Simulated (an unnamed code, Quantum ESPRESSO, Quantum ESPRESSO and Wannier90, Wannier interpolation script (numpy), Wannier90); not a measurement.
# Berry curvature and Hall response of TlCrTe2

Aim: the intrinsic anomalous Hall and Nernst conductivities of TlCrTe2, and how far they are converged.

Main program and level: Quantum ESPRESSO and Wannier90; PBE, plane waves, spinors with spin–orbit coupling; Wannier interpolation.

Most raw output is cut from this account.

## 1. Starting point

The structure is trigonal, space group P-3m1 (No. 164). Conventional cell: a = 4.110 Å, b = 4.110 Å, c = 7.949 Å, α = 90.00°, β = 90.00°, γ = 120.00°. Nearest to Cr lie 6 Te at 2.78 Å. Nearest to Tl lie 6 Te at 3.46 Å. Nearest to Te lie 3 Cr at 2.78 Å and 3 Tl at 3.46 Å. Farther neighbours and most contacts between anions are not listed.

The cell is taken from the Materials Project. The cell comes from a database of computed structures and need not be a phase that has been made.

## 2. Self-consistent run

Anomalous and spin Hall currents need spin–orbit coupling here, so the states are spinors from the start. The run fixes the density and the energy scale for the windows of the Wannier step. With the coupling on, the direction of the moments lowers the symmetry and decides which components may be finite.

Starting order: parallel moments, majority spin along (0.00, 0.00, 1.00).

File scf.in:

```
&control
  calculation = 'scf', prefix = 'w', outdir = './tmp', pseudo_dir = './pseudo'
/
&system
  ibrav = 0, nat = 4, ntyp = 3
  ecutwfc = 80
  occupations = 'smearing', smearing = 'mp', degauss = 0.009996
  nbnd = 77
  noncolin = .true., lspinorb = .true.
  starting_magnetization(1) = 0.321, angle1(1) = 0.0000, angle2(1) = 0.0000
/
&electrons
  conv_thr = 1e-09, mixing_beta = 0.4, mixing_mode = 'plain', electron_maxstep = 100
/
CELL_PARAMETERS angstrom
 4.10983299 0.00000000 0.00000000
 -2.05491650 3.55921978 0.00000000
 0.00000000 0.00000000 7.94888338
ATOMIC_SPECIES
 Cr 1.0 Cr.upf
 Tl 1.0 Tl.upf
 Te 1.0 Te.upf
ATOMIC_POSITIONS crystal
 Cr 0.00000000 0.00000000 0.50000000
 Tl 0.00000000 0.00000000 0.00000000
 Te 0.66666667 0.33333333 0.68330262
 Te 0.33333333 0.66666667 0.31669738
K_POINTS automatic
 8 8 4 0 0 0
```

On the command line:

```bash
OMP_NUM_THREADS=1 mpirun -n 4 pw.x -nk 4 -in scf.in > scf.out
```

It took 28 min on 4 MPI ranks of Arm Neoverse V1, shared host.

Read from the output:

```yaml
fermi_energy: 9.777 eV
magnetization: 0, 0, 3.07 μB
absolute_magnetization: 3.96 μB
```

Spin moment in the sphere by atom:

```tsv
atom	x (μB)	y (μB)	z (μB)	size
Cr1	0.00	0.00	3.19	3.19
Tl2	0.00	0.00	-0.01	0.01
Te3	0.00	0.00	-0.13	0.13
Te4	0.00	0.00	-0.13	0.13
```

The run ends ferromagnetic, in the typed pattern.

## 3. Reference path

A path that lies mostly off the mesh serves as the test of the interpolation.

File bands.in:

```
&control
  calculation = 'bands', prefix = 'w', outdir = './tmp', pseudo_dir = './pseudo', verbosity = 'low'
/
&system
  ibrav = 0, nat = 4, ntyp = 3
  ecutwfc = 80
  occupations = 'smearing', smearing = 'mp', degauss = 0.009996
  nbnd = 77
  noncolin = .true., lspinorb = .true.
  starting_magnetization(1) = 0.321, angle1(1) = 0.0000, angle2(1) = 0.0000
/
&electrons
  conv_thr = 1e-09, mixing_beta = 0.4, mixing_mode = 'plain', electron_maxstep = 100, diago_full_acc = .true.
/
CELL_PARAMETERS angstrom
 4.10983299 0.00000000 0.00000000
 -2.05491650 3.55921978 0.00000000
 0.00000000 0.00000000 7.94888338
ATOMIC_SPECIES
 Cr 1.0 Cr.upf
 Tl 1.0 Tl.upf
 Te 1.0 Te.upf
ATOMIC_POSITIONS crystal
 Cr 0.00000000 0.00000000 0.50000000
 Tl 0.00000000 0.00000000 0.00000000
 Te 0.66666667 0.33333333 0.68330262
 Te 0.33333333 0.66666667 0.31669738
K_POINTS crystal_b
6
 0.00000000 0.00000000 0.00000000 10
 0.50000000 -0.00000000 0.00000000 10
 0.33333333 0.33333333 0.00000000 10
 0.00000000 0.00000000 0.00000000 10
 0.00000000 0.00000000 0.50000000 10
 0.50000000 -0.00000000 0.50000000 10
```

On the command line:

```bash
OMP_NUM_THREADS=1 mpirun -n 4 pw.x -nk 4 -in bands.in > bands.out
```

It took 6.3 min on 4 MPI ranks; 25 min of CPU time.

## 4. States on the Wannier mesh

This interface needs every point of a uniform mesh, without symmetry, and many empty states for the outer window.

File nscf.in:

```
&control
  calculation = 'nscf', prefix = 'w', outdir = './tmp', pseudo_dir = './pseudo', verbosity = 'low'
/
&system
  ibrav = 0, nat = 4, ntyp = 3
  ecutwfc = 80
  occupations = 'smearing', smearing = 'mp', degauss = 0.009996
  nbnd = 99
  noncolin = .true., lspinorb = .true.
  starting_magnetization(1) = 0.321, angle1(1) = 0.0000, angle2(1) = 0.0000
  nosym = .true., noinv = .true.
/
&electrons
  conv_thr = 1e-09, mixing_beta = 0.4, mixing_mode = 'plain', electron_maxstep = 100, diago_full_acc = .true.
/
CELL_PARAMETERS angstrom
 4.10983299 0.00000000 0.00000000
 -2.05491650 3.55921978 0.00000000
 0.00000000 0.00000000 7.94888338
ATOMIC_SPECIES
 Cr 1.0 Cr.upf
 Tl 1.0 Tl.upf
 Te 1.0 Te.upf
ATOMIC_POSITIONS crystal
 Cr 0.00000000 0.00000000 0.50000000
 Tl 0.00000000 0.00000000 0.00000000
 Te 0.66666667 0.33333333 0.68330262
 Te 0.33333333 0.66666667 0.31669738
K_POINTS crystal
48
 0.0000000000 0.0000000000 0.0000000000 0.02083333
 0.0000000000 0.0000000000 0.3333333333 0.02083333
 0.0000000000 0.0000000000 0.6666666667 0.02083333
 ... (the rest of the uniform mesh)
```

On the command line:

```bash
OMP_NUM_THREADS=1 mpirun -n 4 pw.x -nk 4 -in nscf.in > nscf.out
```

It took 10 min on 4 MPI ranks.

## 5. The interface to Wannier90

Overlaps between neighbouring points give spreads and the position operator; the spin matrices serve the spin current.

File pw2wan.in:

```
&inputpp
  outdir = './tmp', prefix = 'w', seedname = 'w'
  write_mmn = .true., write_amn = .true., write_spn = .true., spn_formatted = .true.
/
```

On the command line:

```bash
OMP_NUM_THREADS=1 mpirun -n 4 pw2wannier90.x -in pw2wan.in > pw2wannier90.out
```

It took 86 s on 4 MPI ranks; 5.7 min of CPU time.

## 6. Wannier90

The subspace is chosen for smoothness across the zone with the frozen states kept; with no localisation steps the functions are the projections of the trial orbitals on that subspace.

File w.win:

```
num_wann = 46
num_bands = 71
exclude_bands = 1-28
dis_win_max = 20.81
dis_froz_max = 12.78
dis_num_iter = 100
dis_conv_tol = 1e-7
dis_mix_ratio = 0.8
num_iter = 0
conv_tol = 1e-6
conv_window = 4
num_print_cycles = 50
guiding_centres = true
spinors = true
spn_formatted = true
write_u_matrices = true
begin projections
f=0.000000,0.000000,0.500000:s;d
f=0.000000,0.000000,0.000000:s;p;d
f=0.666667,0.333333,0.683303:s;p
f=0.333333,0.666667,0.316697:s;p
end projections
begin unit_cell_cart
ang
 4.10983299 0.00000000 0.00000000
 -2.05491650 3.55921978 0.00000000
 0.00000000 0.00000000 7.94888338
end unit_cell_cart
begin atoms_frac
Cr 0.00000000 0.00000000 0.50000000
Tl 0.00000000 0.00000000 0.00000000
Te 0.66666667 0.33333333 0.68330262
Te 0.33333333 0.66666667 0.31669738
end atoms_frac
mp_grid = 4 4 3
begin kpoints
 0.0000000000 0.0000000000 0.0000000000
 0.0000000000 0.0000000000 0.3333333333
 0.0000000000 0.0000000000 0.6666666667
 ... (the rest of the uniform mesh)
end kpoints
```

On the command line:

```bash
OMP_NUM_THREADS=1 mpirun -n 4 wannier90.x w > wannier90.out
```

Numbers from this step:

```yaml
gauge_invariant_spread: 60.78 Å²
diagonal_spread: 0.03608 Å²
off_diagonal_spread: 26.25 Å²
total_spread: 87.07 Å²
```

## 7. Check of the interpolation

Before any sum the model is held against the path.

File w.win:

```
(the same file with)
geninterp = true
```

On the command line:

```bash
OMP_NUM_THREADS=1 postw90.x w > geninterp.out
```

Run time: 1 s. Hardware: 1 MPI rank.

Wannier model against the run's bands. Electronic bands along the path, in eV, zero at the Fermi level; # counts the bands kept:

```tsv
point	#14	#15	#16	#17	#18	#19	#20	#21
Γ	-0.62	-0.56	-0.11	-0.03	1.32	1.32	1.33	1.72
halfway	-1.16	-0.94	-0.79	-0.64	0.31	0.98	1.34	1.59
M	-1.56	-1.53	-1.48	-1.32	1.06	1.30	1.30	1.37
halfway	-1.70	-1.61	-1.47	-1.20	0.03	0.54	1.03	1.53
K	-2.50	-1.68	-1.29	-1.24	-0.39	-0.17	0.96	1.26
halfway	-1.35	-1.09	-0.84	-0.54	0.39	0.48	1.02	1.49
Γ	-0.62	-0.56	-0.11	-0.03	1.32	1.32	1.33	1.72
halfway	-0.10	-0.07	-0.02	0.02	1.29	1.30	1.31	1.68
A	-0.02	0.05	0.79	0.92	1.24	1.29	1.30	1.65
halfway	-1.12	-1.02	-0.91	-0.65	0.85	1.05	1.17	1.91
L	-1.75	-1.73	-1.55	-1.49	-0.14	0.09	0.81	0.89
```

The same for DFT:

```tsv
point	#14	#15	#16	#17	#18	#19	#20	#21
Γ	-0.62	-0.56	-0.11	-0.03	1.32	1.32	1.33	1.72
M	-1.56	-1.53	-1.48	-1.32	1.06	1.30	1.30	1.37
K	-2.54	-1.68	-1.25	-1.20	-0.36	-0.17	0.97	1.28
Γ	-0.62	-0.56	-0.11	-0.03	1.32	1.32	1.33	1.72
A	-0.02	0.06	0.76	0.88	1.24	1.29	1.30	1.65
L	-1.75	-1.72	-1.55	-1.49	-0.12	0.10	0.82	0.90
```

Numbers from this step:

```
miss along the path near the Fermi energy, r.m.s.  : 0.0347 eV
miss along the path near the Fermi energy, largest : 0.1907 eV
```

## 8. Hall conductivity by postw90

postw90 sums the same curvature point by point at zero temperature, here on a coarse mesh as a check of size and sign.

File w.win:

```
(the same file with)
berry = true
berry_task = ahc
berry_kmesh = 16 16 12
fermi_energy_min = 8.7769
fermi_energy_max = 10.7769
fermi_energy_step = 0.1
```

On the command line:

```bash
OMP_NUM_THREADS=1 mpirun -n 4 postw90.x w > ahc.out
```

T = 0 K, mesh [16, 16, 12]. Table of anomalous Hall conductivity by shift of the Fermi energy, zero at the Fermi energy typed for the model:

```tsv
shift of the Fermi energy (eV)	yz (S/cm)	zx (S/cm)	xy (S/cm)
-1.000	-8.8	16.3	434
-0.900	-23	457	183
-0.800	-9.7	75.9	159
-0.700	-215	-18.7	-323
-0.600	-3.1	-32.8	-128
-0.500	11.6	54.4	-96.5
-0.400	63.4	13.1	-186
-0.300	-10.5	-33	-215
-0.200	10.8	25	-46.8
-0.100	-0.3	14.7	340
0.000	1.2	-0.3	-1420
0.100	4	14.2	37.3
0.200	65.7	83.3	-134
0.300	-14	-12.2	92.9
0.400	-9.9	-6.6	276
0.500	6.3	-8.7	413
0.600	-39.7	-312	-184
0.700	-38.9	-101	-172
0.800	-2.6	18.9	-270
0.900	228	163	-322
1.000	23.3	131	14.2
```

The scan is centred on the Fermi energy typed for the model. At zero temperature and on this coarse mesh it is a rough check: at zero shift it gives (1, 0, -1420) S/cm, and the dense sum at 300 K, made further on, gives (0, 0, -122). The two lie far apart, so the check confirms nothing.

## 9. Berry-phase sums

The Berry curvature peaks sharply where spin–orbit coupling splits states near the Fermi energy, so the sum is repeated on finer meshes, and a temperature smooths the occupation step.

A script takes Wannier90's subspace and gauge as they are, with no iterations of its own, and reads the exact spin matrices. Pairs of states closer than 0.02 eV are damped in the spin and orbital sums (the key broadening serves the optics alone). Meshes are rounded to multiples of the Wannier mesh, and the results are averaged over the point group, which imposes its zeros and equalities. Vectors are given as (σ_yz, σ_zx, σ_xy). The axis is that of the majority spin, which the programs print as a positive magnetization (up less down electrons); the magnetic moment of electrons points against their spin, so papers that count along it give the other sign.

File berry.in:

```
seed = w
model = wannier90
reduce_mesh = true
fermi_energy = 9.77693
temperature = 300
threads = 4
electrons = 31
moments = -0.000 -0.000 3.188  -0.000 -0.000 -0.010  -0.000 0.000 -0.133  -0.000 0.000 -0.133
meshes = 20 20 15  40 40 30  60 60 45
outer_window = -3.19 20.81
frozen_window = -3.19 12.78
broadening = 0.05
plane = -0.5 -0.5 -0.0  1 0 0  0 1 0
plane_points = 61
node_window = 0.2
node_mesh = 10
```

On the command line:

```bash
python berry.py berry.in
```

Run time: 58 s. Hardware: 4 threads; peak memory 0.5 GiB.

The model follows the run's bands within 1.5 eV of the Fermi energy to 35 meV r.m.s. and 191 meV at worst, inside the 50 and 400 meV that were set as limits.

On the meshes from coarse to fine the Hall conductivity along the spin axis at 300 K reads -101, -123 and -122 S/cm. The last step changes it by under 1 %.

On the meshes from coarse to fine the spin Hall component z:xy at 300 K reads 112, 123 and 123 (hbar/e) S/cm. The last step changes it by under 1 %, so at the Fermi energy the sum has settled for this model.

T = 300 K, mesh [60, 60, 45]. Anomalous Hall conductivity, xy against shift of the Fermi energy, zero at the neutral filling:

```tsv
shift of the Fermi energy (eV)	anomalous Hall conductivity, xy (S/cm)
-1.50	70.8
-1.40	25.8
-1.35	-58.8
-1.25	-23.7
-1.20	116
-1.10	403
-1.00	436
-0.95	346
-0.85	112
-0.75	-90.6
-0.70	-143
-0.60	-189
-0.55	-212
-0.45	-235
-0.35	-142
-0.30	-129
-0.20	-112
-0.10	-124
-0.05	-138
0.00	-122
0.05	-72.4
0.10	-25.9
0.20	51.2
0.30	145
0.35	198
0.45	306
0.55	422
0.60	294
0.70	-130
0.75	-239
0.85	-363
0.95	-349
1.00	-338
1.10	-434
1.20	-750
1.25	-866
1.35	-631
1.40	-514
1.50	-632
```

T = 300 K, mesh [60, 60, 45]. Spin Hall conductivity, z:xy against shift of the Fermi energy, zero at the neutral filling:

```tsv
shift of the Fermi energy (eV)	spin Hall conductivity, z:xy ((hbar/e) S/cm)
-1.50	248
-1.40	228
-1.35	265
-1.25	277
-1.20	241
-1.10	198
-1.00	286
-0.95	362
-0.85	467
-0.75	478
-0.70	457
-0.60	431
-0.55	419
-0.45	409
-0.35	404
-0.30	368
-0.20	276
-0.10	194
-0.05	156
0.00	123
0.05	83.6
0.10	50
0.20	0
0.30	-53.8
0.35	-83.5
0.45	-158
0.55	-205
0.60	-123
0.70	69.4
0.75	117
0.85	135
0.95	15.1
1.00	-54.7
1.10	-163
1.20	-326
1.25	-418
1.35	-409
1.40	-337
1.50	-332
```

Sign(Ω) log10(1 + |Ω|/Å²), Ω along z of the filled states over k along [1.0, 0.0, 0.0] and k along [0.0, 1.0, 0.0].

Values, 12 rows by 16 columns, each cell a mean:
```
 0.13  0.11  0.03 -0.22 -0.33 -0.08  0.07  0.13  0.13  0.08 -0.13 -0.66 -0.71 -0.41  0.02  0.11
 0.07  0.10  0.08 -0.01 -0.26 -0.27 -0.02  0.07  0.10  0.07 -0.14 -0.87 -0.17 -0.40 -0.62 -0.07
-0.22  0.00 -0.01 -0.14 -0.43 -0.66 -0.53 -0.24 -0.06  0.00 -0.10 -0.61 -0.46 -0.10 -0.49 -0.61
-0.34 -0.24 -0.33 -0.52 -0.53 -0.21 -0.20 -0.14 -0.43 -0.46 -0.33 -0.29 -0.46 -0.72 -0.74 -0.55
 0.03 -0.03 -0.28 -0.70 -0.52  0.93  1.20  1.17  0.81 -0.35 -0.70 -0.30 -0.03  0.03  0.03  0.03
 0.12  0.10  0.00 -0.36 -0.43  0.96  1.32  1.05  1.18  1.10  0.03 -0.48 -0.08  0.08  0.11  0.12
 0.12  0.11  0.08 -0.08 -0.48  0.03  1.10  1.18  1.05  1.32  0.96 -0.43 -0.36  0.00  0.10  0.12
 0.03  0.03  0.03 -0.03 -0.30 -0.70 -0.35  0.81  1.17  1.20  0.93 -0.52 -0.70 -0.28 -0.03  0.03
-0.55 -0.74 -0.72 -0.46 -0.29 -0.33 -0.46 -0.43 -0.14 -0.20 -0.21 -0.53 -0.52 -0.33 -0.24 -0.34
-0.61 -0.49 -0.10 -0.46 -0.61 -0.10  0.00 -0.06 -0.24 -0.53 -0.66 -0.43 -0.14 -0.01  0.00 -0.22
-0.07 -0.62 -0.40 -0.17 -0.87 -0.14  0.07  0.10  0.07 -0.02 -0.27 -0.26 -0.01  0.08  0.10  0.07
 0.11  0.02 -0.41 -0.71 -0.66 -0.13  0.08  0.13  0.13  0.07 -0.08 -0.33 -0.22  0.03  0.11  0.13
```
Columns: k along [1.0, 0.0, 0.0] from -0.5 to 0.5; rows upwards: k along [0.0, 1.0, 0.0] from -0.5 to 0.5.

Touching points found near the Fermi energy:

```tsv
k1	k2	k3	lower band of the model	E - EF (eV)	Chern number (0: line or unresolved)
0	0	0.2396	29	-0.071	-1
0.0036	0	-0.2404	29	-0.071	-1
```

Lorentzian half width 0.05 eV; sound only where both levels lie in the frozen window. Interband conductivity against photon energy:

```tsv
photon energy (eV)	Re xx = Re yy (S/cm)	Re zz (S/cm)	Re xy (S/cm)	Im xy (S/cm)
0.000	232	280	-110	0
0.500	849	1360	18	-66
1.000	1556	1536	-77	-50
1.500	2573	2586	144	77
2.000	3769	4096	-209	31
2.500	4993	6832	-34	9
3.000	5270	7548	-185	-49
3.500	5423	6345	-80	-201
4.000	4499	5315	-10	-30
4.500	3940	5166	71	-167
5.000	3617	4931	-133	-54
5.500	3683	4036	-4	79
6.000	3502	3131	-38	-53
```

## 10. Spin Hall conductivity by postw90

postw90 gives one component by its own formula, as a check of size and sign.

File w.win:

```
(the same file with)
berry = true
berry_task = shc
shc_method = qiao
berry_kmesh = 16 16 12
shc_alpha = 2
shc_beta = 3
shc_gamma = 1
kubo_adpt_smr = false
kubo_smr_fixed_en_width = 0.02
fermi_energy_min = 8.7769
fermi_energy_max = 10.7769
fermi_energy_step = 0.1
```

On the command line:

```bash
OMP_NUM_THREADS=1 mpirun -n 4 postw90.x w > shc.out
```

The component asked for, x:yz, has its spin off the axis of the moments.

T = 0 K, mesh [16, 16, 12]. Table of spin Hall conductivity, x:yz by shift of the Fermi energy, zero at the Fermi energy typed for the model:

```tsv
shift of the Fermi energy (eV)	spin Hall conductivity, x:yz ((hbar/e) S/cm)
-1.000	-102
-0.900	-148
-0.800	27.2
-0.700	142
-0.600	75
-0.500	-26.3
-0.400	70.5
-0.300	8.8
-0.200	59.5
-0.100	48.5
0.000	41.4
0.100	12.2
0.200	-115
0.300	-36.6
0.400	46.2
0.500	-26.5
0.600	57
0.700	-178
0.800	124
0.900	153
1.000	-31.9
```

The scan is centred on the Fermi energy typed for the model. At zero temperature and on this coarse mesh it is a rough check: at zero shift it gives 41.4, and the dense sum at 300 K gave 45.5 for this component.

## 11. By hand

The volume an atom is 29.07 Å³, and its cube root, d = 3.07 Å, serves as a length scale. One conductance quantum over that length gives (e²/h)/d = 3.874×10⁻⁵ S / 3.07×10⁻⁸ cm = 1262 S/cm. The computed -122 S/cm is -0.10 of that. For a sample with a resistivity of 50 μΩ cm (σ = 2×10⁴ S/cm, a value assumed for the example) the Hall angle would be -122/20000 = -0.61 %.

## 12. What came out

- state: ferromagnetic
- anomalous Hall conductivity at 300 K (yz, zx, xy): 0, 0, -122 S/cm
- anomalous Nernst conductivity at 300 K: 0, 0, -0.51 A/(m K), in doubt
- spin Hall conductivity z:xy (spin:current,field) at 300 K: 123 (hbar/e) S/cm
- Wannier functions: 46, miss along the path 35 meV r.m.s. near the Fermi energy

**Reading.** At 300 K the intrinsic Hall conductivity along the spin axis is -122 S/cm. The spin Hall conductivity z:xy is 123 (hbar/e) S/cm. Within ±1.0 eV this spin Hall component is largest in size, about 485, with the Fermi energy shifted by -0.80 eV, and it changes sign in that range; away from zero shift the mesh wasn't checked. In doubt: the Nernst value (not converged in the mesh). A shift of the Fermi energy by ±0.1 eV moves the largest component between -138 and -25.9 S/cm, so doping, disorder or another functional can change it much. The curvature on the map reaches about 24 Å². The search found 2 touching points with a Chern number within 0.2 eV of the Fermi energy; their charges sum to -2, so the list is not whole. In the results only the spin Hall component with the spin along the moments is given; where spin–orbit splittings are small, it also hangs on the damping of close pairs (0.02 eV here). Only the intrinsic part is computed; wherever there are carriers, scattering adds side-jump and skew parts of either sign. The typed magnetic state was kept; it was not shown to be the lowest, and a real sample may order otherwise. The cell comes from a database of computed structures and need not be a phase that has been made.

[Logs and program files are shortened in this print: banners, set-up blocks, solver, clock and traceback lines can be left out without a mark of their own.]

[Logs are printed without paths, hosts, clocks, repeated set-up lines and the standing remarks that a program may print on its own settings, such as how far it seeks lower states.]

[Hosts, paths, dates, database ids (printed as entryN), source tags and the programs' standing remarks are cut or masked in the printed files.]

[Where a cell is said to come from a database of computed structures, the database is the Materials Project.]

[Lattice constants of own cells that a recipe calls measured were typed without a cited source.]

[This study's Quantum ESPRESSO runs used version 7.5.]
